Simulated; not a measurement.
# Tc of Lu (P6_3/mmc) from its phonons

Aim: the phonon-mediated transition temperature of Lu (P6_3/mmc) at ambient pressure, over a range of μ*. The cell shown first is the database's, unrelaxed.

Program: an electronic-structure code. Level of theory: DFT PBE, scalar-relativistic, plane waves, PAW, in the first sound run; inputs show where later runs differ. Results are calculated unless marked as measured.

**1. The structure**

The structure is hexagonal, space group P6_3/mmc (No. 194). The conventional cell has a = 3.503 Å, b = 3.503 Å, c = 5.551 Å, α = 90.00°, β = 90.00°, γ = 120.00°. Nearest to Lu lie 12 Lu at 3.43 to 3.50 Å.

**2. Resistivity: the database cell, unrelaxed**

The run that gives the couplings also evaluates McMillan's and Allen and Dynes's formulas and, where asked, the Eliashberg equations, over a range of μ*.

Input file input.yaml:

```yaml
crystal:
  lattice:
    - [3.5031, 0.0, 0.0]
    - [-1.75155, 3.033773592, 0.0]
    - [0.0, 0.0, 5.5509]
  atoms:
    - { symbol: Lu, position: [0.3333333333, 0.6666666667, 0.25] }
    - { symbol: Lu, position: [0.6666666667, 0.3333333333, 0.75] }
kpoints:
  mp_grid: { grid: [9, 9, 4] }
hamiltonian:
  xc: pbe
scf:
  occupations: { method: methfessel_paxton, width: 0.2 }
output:
  eigenvalues: true
phonons:
  method: dfpt
  qmesh: [3, 3, 2]
  temperatures: { t_max: 1000, t_step: 50 }
  qpath:
    path:
      - [[0.0, 0.0, 0.0], [0.5, 0.0, 0.0], [0.33333333, 0.33333333, 0.0], [0.0, 0.0, 0.0], [0.0, 0.0, 0.5], [0.5, 0.0, 0.5], [0.33333333, 0.33333333, 0.5], [0.0, 0.0, 0.5]]
      - [[0.5, 0.0, 0.5], [0.5, 0.0, 0.0]]
      - [[0.33333333, 0.33333333, 0.5], [0.33333333, 0.33333333, 0.0]]
    npoints: 10
  electrical_resistivity:
    mesh: [12, 12, 8]
    temperatures: [20.0, 50.0, 80.0, 100.0, 150.0, 200.0, 273.0, 300.0, 400.0, 500.0, 600.0, 800.0]
  superconductivity: { mesh: [12, 12, 8], eliashberg_equations: false }
```

On the command line:

```console
dft run input.yaml --threads 4 --pin off --max-ram 10240MiB --backend cpu --events-out ev --progress --plain --runs-dir out
```

Numbers of over 12 decimals in the logs are rounded to 6 here.

The program printed:

```text
band count auto-derived: 31 (N_el = 50.0; filled up to band 25; 30 by the electrons, moments and atoms)
Engine: dft, aarch64-unknown-linux-gnu
Pseudopotentials: kind: paw
Pseudopotential: Lu, paw, valence charge 25, recommended cutoff 420 eV (normal), Lu.paw
Functional definition: PBE
  parameter kappa = 0.804
  parameter beta = 0.066725
  exchange = pbe_x(kappa = kappa, mu = beta*pi^2/3)
  correlation = pbe_c(beta = beta)
Crystal: 2 atoms, lattice volume = 58.993 Å³
Basis set: ecut = 420 eV, 1117 PW (Γ), exchange–correlation on 48×48×80 points (8 copies of the dense FFT grid, shifted against one another)
Bands: 31, of which v1, the nominal top of the filled ones, is band 25 counted from 1 (24 counted from 0)
Symmetry: 24 space group operations
k-points: 36 of 324
Non-local potential: Lu, projectors of the file, l = 0: 3, l = 1: 2, l = 2: 2, l = 3: 3
PAW form: soft (Blöchl's): semilocal exchange-correlation on the pseudo side does not see the compensation charge
PAW one-centre angular grid: Lu, 590 points (default); XC on 64 Gauss nodes
Initial density: superposition of atomic densities (neutral atoms: chi_scale 0, normalization atom), corrected by the library's trained network
Initial wavefunctions: pseudopotential atomic-orbital guess
Functional: x = pbe(κ = 0.804, μ = 0.219515), c = pbe(β = 0.066725)
SCF iter   1: F=—  HF=-29464.863918 eV  |F-HF|=—  |Δ(HF+E_count)|=         —  Δρ=2.00e-3  dr2=1.60e-3  ethr=1.77e-3  ⟨swp⟩=5.2  Hψ=4678  notcnv=0
preconditioner: auto → Kerker (q_TF=auto, 2.654 Å⁻¹)  [metal: Δε(μ)=0.054 eV  Ē_g=12.679 eV  σ=0.200 eV  W_gap=0.23  n_scr=22 (ndim 8)  ℏωp=32.8 eV  f_vac=0.000  D(μ)=3.01/eV (n_scr^D=22)]
SCF iter   2: F=—  HF=-29464.858347 eV  |F-HF|=—  |Δ(HF+E_count)|=   5.57e-3  S|Δr|=    0.00e0  Δρ=1.77e-3  dr2=1.46e-3  ethr=3.20e-6  ⟨swp⟩=3.3  Hψ=3218  notcnv=0  defer=1
SCF iter   3: F=—  HF=-29464.857053 eV  |F-HF|=—  |Δ(HF+E_count)|=   1.29e-3  S|Δr|=    0.00e0  Δρ=9.73e-4  dr2=4.71e-4  ethr=2.92e-6  ⟨swp⟩=2.9  Hψ=2663  notcnv=0  defer=3
SCF iter   4: F=—  HF=-29464.857021 eV  |F-HF|=—  |Δ(HF+E_count)|=   3.17e-5  S|Δr|=    0.00e0  Δρ=4.10e-4  dr2=8.75e-5  ethr=9.42e-7  ⟨swp⟩=2.0  Hψ=1936  notcnv=0  defer=3
SCF iter   5: F=—  HF=-29464.857012 eV  |F-HF|=—  |Δ(HF+E_count)|=   8.85e-6  S|Δr|=    0.00e0  Δρ=7.75e-5  dr2=3.17e-6  ethr=1.75e-7  ⟨swp⟩=2.1  Hψ=1958  notcnv=0  defer=3
SCF iter   6: F=—  HF=-29464.857014 eV  |F-HF|=—  |Δ(HF+E_count)|=   1.34e-6  S|Δr|=    0.00e0  Δρ=1.72e-5  dr2=6.79e-8  ethr=6.35e-9  ⟨swp⟩=2.5  Hψ=2005  notcnv=0  defer=3
SCF iter   7: F=—  HF=-29464.857014 eV  |F-HF|=—  |Δ(HF+E_count)|=   1.37e-7  S|Δr|=    0.00e0  Δρ=5.92e-6  dr2=9.65e-9  ethr=1.36e-10  ⟨swp⟩=2.7  Hψ=2277  notcnv=0  defer=3
SCF iter   8: F=—  HF=-29464.857013 eV  |F-HF|=—  |Δ(HF+E_count)|=   1.15e-7  S|Δr|=    0.00e0  Δρ=1.77e-6  dr2=5.59e-10  ethr=1.93e-11  ⟨swp⟩=3.2  Hψ=2756  notcnv=0  defer=3
SCF iter   9: F=—  HF=-29464.857013 eV  |F-HF|=—  |Δ(HF+E_count)|=   7.05e-9  S|Δr|=    0.00e0  Δρ=4.81e-7  dr2=5.47e-11  ethr=1.12e-12  ⟨swp⟩=3.0  Hψ=2695  notcnv=0  defer=3
SCF iter  10: F=-29464.857013 eV  HF=-29464.857013 eV  |F-HF|=1.09e-11  |Δ(HF+E_count)|=  3.17e-10  S|Δr|=    0.00e0  Δρ=1.10e-7  dr2=4.08e-12  ethr=1.00e-12  ⟨swp⟩=13.2  Hψ=8701  notcnv=0
SCF 1 converged in 10 iterations: F = -29464.857013 eV  dr2 = 4.08e-12
  greatest PAW one-centre occupation: 0.998 electrons in one spin orbital (limit 2), on the Lu atom at site 1 (counted from 0), in its partial waves of l = 0
NSCF: frozen V_eff on 36 k-points
NSCF: frozen V_eff on 75 k-points
DFPT response loops at q = (0, 0, 0) (fractional): preconditioner auto → Kerker (q_TF=auto, 2.654 Å⁻¹) (partly filled bands, converged f_vac=0.000); β = 1.00, the filter's whole step (`scf.mixing.beta` (0.50) is not read by the response loops under this deck's `scf.mixing.preconditioner`; to damp them name `kerker` or `kerker_dos`, under which they read `scf.mixing.beta`, and type it under 1.00, their step now; both keys bind the ground state too); Broyden in place of MSR1
NSCF: frozen V_eff on 150 k-points
DFPT response loops at q = (0, 0, -0.5) (fractional): mixed as the last ones told, above
NSCF: frozen V_eff on 270 k-points
DFPT response loops at q = (0, 0.333333, 0) (fractional): mixed as the last ones told, above
NSCF: frozen V_eff on 270 k-points
DFPT response loops at q = (0, 0.333333, -0.5) (fractional): mixed as the last ones told, above
NSCF: frozen V_eff on 270 k-points
DFPT response loops at q = (0.333333, 0.333333, 0) (fractional): mixed as the last ones told, above
NSCF: frozen V_eff on 270 k-points
DFPT response loops at q = (0.333333, 0.333333, -0.5) (fractional): mixed as the last ones told, above
SCF iter   1: F=—  HF=-29464.863918 eV  |F-HF|=—  |Δ(HF+E_count)|=         —  Δρ=2.00e-3  dr2=1.60e-3  ethr=1.77e-3  ⟨swp⟩=5.2  Hψ=4678  notcnv=0
SCF iter   2: F=—  HF=-29464.858347 eV  |F-HF|=—  |Δ(HF+E_count)|=   5.57e-3  S|Δr|=    0.00e0  Δρ=1.77e-3  dr2=1.46e-3  ethr=3.20e-6  ⟨swp⟩=3.3  Hψ=3218  notcnv=0  defer=1
SCF iter   3: F=—  HF=-29464.857053 eV  |F-HF|=—  |Δ(HF+E_count)|=   1.29e-3  S|Δr|=    0.00e0  Δρ=9.73e-4  dr2=4.71e-4  ethr=2.92e-6  ⟨swp⟩=2.9  Hψ=2663  notcnv=0  defer=3
SCF iter   4: F=—  HF=-29464.857021 eV  |F-HF|=—  |Δ(HF+E_count)|=   3.17e-5  S|Δr|=    0.00e0  Δρ=4.10e-4  dr2=8.75e-5  ethr=9.42e-7  ⟨swp⟩=2.0  Hψ=1936  notcnv=0  defer=3
SCF iter   5: F=—  HF=-29464.857012 eV  |F-HF|=—  |Δ(HF+E_count)|=   8.85e-6  S|Δr|=    0.00e0  Δρ=7.75e-5  dr2=3.17e-6  ethr=1.75e-7  ⟨swp⟩=2.1  Hψ=1958  notcnv=0  defer=3
SCF iter   6: F=—  HF=-29464.857014 eV  |F-HF|=—  |Δ(HF+E_count)|=   1.34e-6  S|Δr|=    0.00e0  Δρ=1.72e-5  dr2=6.79e-8  ethr=6.35e-9  ⟨swp⟩=2.5  Hψ=2005  notcnv=0  defer=3
SCF iter   7: F=—  HF=-29464.857014 eV  |F-HF|=—  |Δ(HF+E_count)|=   1.37e-7  S|Δr|=    0.00e0  Δρ=5.92e-6  dr2=9.65e-9  ethr=1.36e-10  ⟨swp⟩=2.7  Hψ=2277  notcnv=0  defer=3
SCF iter   8: F=—  HF=-29464.857013 eV  |F-HF|=—  |Δ(HF+E_count)|=   1.15e-7  S|Δr|=    0.00e0  Δρ=1.77e-6  dr2=5.59e-10  ethr=1.93e-11  ⟨swp⟩=3.2  Hψ=2756  notcnv=0  defer=3
SCF iter   9: F=—  HF=-29464.857013 eV  |F-HF|=—  |Δ(HF+E_count)|=   7.05e-9  S|Δr|=    0.00e0  Δρ=4.81e-7  dr2=5.47e-11  ethr=1.12e-12  ⟨swp⟩=3.0  Hψ=2695  notcnv=0  defer=3
SCF iter  10: F=-29464.857013 eV  HF=-29464.857013 eV  |F-HF|=3.64e-12  |Δ(HF+E_count)|=  3.17e-10  S|Δr|=    0.00e0  Δρ=1.10e-7  dr2=4.08e-12  ethr=1.00e-12  ⟨swp⟩=5.2  Hψ=4785  notcnv=0
SCF 2 converged in 10 iterations: F = -29464.857013 eV  dr2 = 4.08e-12
NSCF: frozen V_eff on 36 k-points
NSCF: frozen V_eff on 36 k-points
[...]
SCF converged after 10 iterations
[...]
q = [0.3333, 0.3333, 0.0000] (star 2, 2 solved perturbations in 192 linear systems a pass and spin channel, the states on 135 of 324 k-point pairs; hermiticity 1.08e-4, symmetrization 3.92e-5): 88.48 88.48 93.31 93.31 100.72 111.48
  q = [0.3333, 0.3333, -0.5000] (star 2, 2 solved perturbations in 192 linear systems a pass and spin channel, the states on 135 of 324 k-point pairs; hermiticity 1.86e-4, symmetrization 8.62e-5): 57.84 57.84 98.16 98.16 98.50 98.50
  sum rule: each row above includes the acoustic sum rule's correction from the zone centre's row sums; it moved no ω² by more than (0.36 cm⁻¹)²
  mesh force constants: q→R imaginary residual 0.00e0; ASR residual 8.341e-5 → 0.000e0 eV/Å²; symmetrization residual 5.329e-15 eV/Å²
  interpolated dispersion: 93 rows × 6 modes
  density of states and harmonic sums: on the 21×21×12 q-mesh, interpolated from the force constants of a 3×3×2 supercell (no non-analytic term)
  largest difference from the sums on the solved wave vectors: F 4.79e-2 eV, S 6.22e-5 and C_V 1.43e-5 eV/K
  zero-point energy: 0.030061 eV/cell   skipped modes (ω ≤ 0): 3   left out of the sums: 9.45e-5 of the cell's modes: C_V's classical limit lies that fraction below 3 k_B per atom; for a crystal, a wire or a layer, F and S can be off by more, and a phonons.interpolated_qmesh denser along its periods is the remedy for the sampling
--- Electrical resistivity: potentials and phonons of a 3×3×2 supercell ---
  scattering by harmonic phonons alone, with no dipole-dipole term; scattering by other electrons, impurities, surfaces and spin disorder is left out, and so is spin–orbit coupling
  the resistivity is that of a variational response, whose dependence on the energy is improved iteratively
  at the Fermi level of each mesh (of a tensor a third of its trace):
           mesh   spin    states/(eV spin)  plasma energy (eV)         λ      λ_tr    ħω_log (meV)
        12×12×8                     1.7647              3.9635    0.5553    0.6251           8.529
          6×6×4                     1.6742              3.4239    0.5320    0.6309           8.653
  resistivity on the deck's mesh, µΩ·cm:
     T (K)       trace/3  mesh converged            xx            yy            zz    lowest order   relaxation time
     20.00     4.1658e-1              no     5.1440e-1     5.1440e-1     2.2094e-1       6.8421e-1         4.5215e-1
     50.00      5.8681e0              no      7.2106e0      7.2106e0      3.1831e0        6.5240e0          5.5321e0
     80.00      1.2264e1              no      1.5096e1      1.5096e1      6.5994e0        1.2930e1          1.1376e1
    100.00      1.6282e1              no      2.0045e1      2.0045e1      8.7543e0        1.7041e1          1.5067e1
    150.00      2.5890e1              no      3.1861e1      3.1861e1      1.3950e1        2.7010e1          2.3921e1
    200.00      3.5257e1              no      4.3349e1      4.3349e1      1.9073e1        3.6824e1          3.2568e1
    273.00      4.8855e1              no      5.9980e1      5.9980e1      2.6604e1        5.1195e1          4.5142e1
    300.00      5.3895e1              no      6.6133e1      6.6133e1      2.9420e1        5.6555e1          4.9806e1
    400.00      7.2665e1              no      8.8989e1      8.8989e1      4.0016e1        7.6649e1          6.7170e1
    500.00      9.1575e1              no      1.1193e2      1.1193e2      5.0868e1        9.7080e1          8.4633e1
    600.00      1.1054e2              no      1.3485e2      1.3485e2      6.1940e1        1.1774e2          1.0208e2
    800.00      1.4837e2              no      1.8024e2      1.8024e2      8.4634e1        1.5946e2          1.3666e2
  mean free path at 20 K (of a tensor a third of its trace): 366 nm by what each carries, 287 by the Fermi surface alone
  mean free path at 50 K (of a tensor a third of its trace): 23.3 nm by what each carries, 20.3 by the Fermi surface alone
  mean free path at 80 K (of a tensor a third of its trace): 10.7 nm by what each carries, 9.71 by the Fermi surface alone
  mean free path at 100 K (of a tensor a third of its trace): 8.04 nm by what each carries, 7.32 by the Fermi surface alone
  mean free path at 150 K (of a tensor a third of its trace): 5.04 nm by what each carries, 4.60 by the Fermi surface alone
  mean free path at 200 K (of a tensor a third of its trace): 3.70 nm by what each carries, 3.38 by the Fermi surface alone
  mean free path at 273 K (of a tensor a third of its trace): 2.67 nm by what each carries, 2.43 by the Fermi surface alone
  mean free path at 300 K (of a tensor a third of its trace): 2.42 nm by what each carries, 2.21 by the Fermi surface alone
  mean free path at 400 K (of a tensor a third of its trace): 1.80 nm by what each carries, 1.63 by the Fermi surface alone
  mean free path at 500 K (of a tensor a third of its trace): 1.44 nm by what each carries, 1.29 by the Fermi surface alone
  mean free path at 600 K (of a tensor a third of its trace): 1.20 nm by what each carries, 1.07 by the Fermi surface alone
  mean free path at 800 K (of a tensor a third of its trace): 0.914 nm by what each carries, 0.796 by the Fermi surface alone
  the resistivity times a path that all electrons share, by the Fermi surface of the deck's mesh alone (a third of the trace): 1.202e-15 Ω·m²
  not converged in the mesh (λ; λ_tr; the resistivity at 20 K by 48.93 %; the resistivity at 50 K by 44.11 %; the resistivity at 80 K by 43.56 %; the resistivity at 100 K by 43.29 %; the resistivity at 150 K by 42.50 %; the resistivity at 200 K by 41.42 %; the resistivity at 273 K by 39.34 %; the resistivity at 300 K by 38.48 %; the resistivity at 400 K by 35.22 %; the resistivity at 500 K by 32.22 %; the resistivity [...]
  vibrations of 18 cells: unjudged by the run; compare a larger repeat
  the changes of the potential over all sites missed a rigid shift's by 0.00 % (the site terms' by 0.04 %)
  at the force constants' own smearing the fine mesh and the k-points of their solves give squared frequencies that differ by 15.1 % of the larger at the most, at (0, 0, 0)
--- Superconductivity: potentials and phonons of a 3×3×2 supercell ---
  pairing by harmonic phonons, in the closed forms alone; spin fluctuations are left out, and so is spin–orbit coupling
           mesh         λ    ħω_log (meV)  μ* declared at (meV)
        12×12×8    0.5553           8.529                9.191
          6×6×4    0.5320           8.653                9.305
  λ by the species' shares of the modes' patterns: Lu 0.5553
  transition temperature on the deck's mesh (K), isotropic and anisotropic, restricted to the Fermi surface (FSR) and over the full bandwidth (FBW), and the last with the density of states resolved in a narrower window:
        μ*   McMillan   Allen–Dynes      iso. FSR      iso. FBW    aniso. FSR    aniso. FBW  narrow window
      0.08      2.225         2.283             -             -             -             -              -
      0.10      1.767         1.809             -             -             -             -              -
      0.12      1.359         1.389             -             -             -             -              -
      0.13      1.175         1.200             -             -             -             -              -
      0.14      1.006         1.026             -             -             -             -              -
      0.16      0.710         0.723             -             -             -             -              -
      0.20      0.291         0.296             -             -             -             -              -
  not judged without the Eliashberg equations: between neighbouring meshes, the two finest first, λ moves by 4.20 %
  vibrations of 18 cells: unjudged by the run; compare a larger repeat
  the changes of the potential over all sites missed a rigid shift's by 0.00 % (the site terms' by 0.04 %)
  at the force constants' own smearing the fine mesh and the k-points of their solves give squared frequencies that differ by 15.1 % of the larger at the most, at (0, 0, 0)
[key lines of the parts left out:]
Free energy (F): -29464.857013 eV
Fermi energy:    13.526180 eV
```

It took 5 min on 4 threads of Arm Neoverse V2, shared host; peak memory 4.9 GiB.

This step gave:

* volume per atom: 29.50 Å³
* metallic on mesh: yes
* gap on the k-mesh: 0 eV
* zero point energy: 0.03006 eV/cell
* share of imaginary modes in the plain interpolation between solved wavevectors: 0
* highest frequency, solved or plainly interpolated: 115.7 cm⁻¹
* Debye temperature (second moment): 155 K
* resistivity at 300 K: 53.9 μΩ cm, mean of the axes
* coupling constant λ: 0.5553
* density of states at the Fermi level: 1.765 states/eV a spin and cell
* log mean phonon energy ħω_log: 8.529 meV
* transport coupling constant λ_tr: 0.6143, 0.6143, 0.6468 (xx, yy, zz)
* Drude plasma energy: 3.274, 3.274, 5.068 eV (xx, yy, zz)
* resistivity times mean free path: 14.94, 14.94, 6.174 × 10⁻¹⁶ Ω m² (xx, yy, zz)
* second-moment phonon energy ħω₂: 9.191 meV
* coupling λ by branch: 0.148, 0.115, 0.085, 0.0831, 0.0738, 0.05 (branches by rank of frequency)

Transition temperatures:

| μ* | McMillan Tc (K) | Allen–Dynes Tc (K) |
| --- | --- | --- |
| 0.08 | 2.23 | 2.28 |
| 0.1 | 1.77 | 1.81 |
| 0.12 | 1.36 | 1.39 |
| 0.13 | 1.18 | 1.2 |
| 0.14 | 1.01 | 1.03 |
| 0.16 | 0.71 | 0.723 |
| 0.2 | 0.291 | 0.296 |

[end of part 1 of 2]

[Logs are printed without paths, hosts, clocks, repeated set-up lines and the standing remarks that a program may print on its own settings, such as how far it seeks lower states.]

[Hosts, paths, dates, database ids (printed as entryN), source tags and the programs' standing remarks are cut or masked in the printed files.]
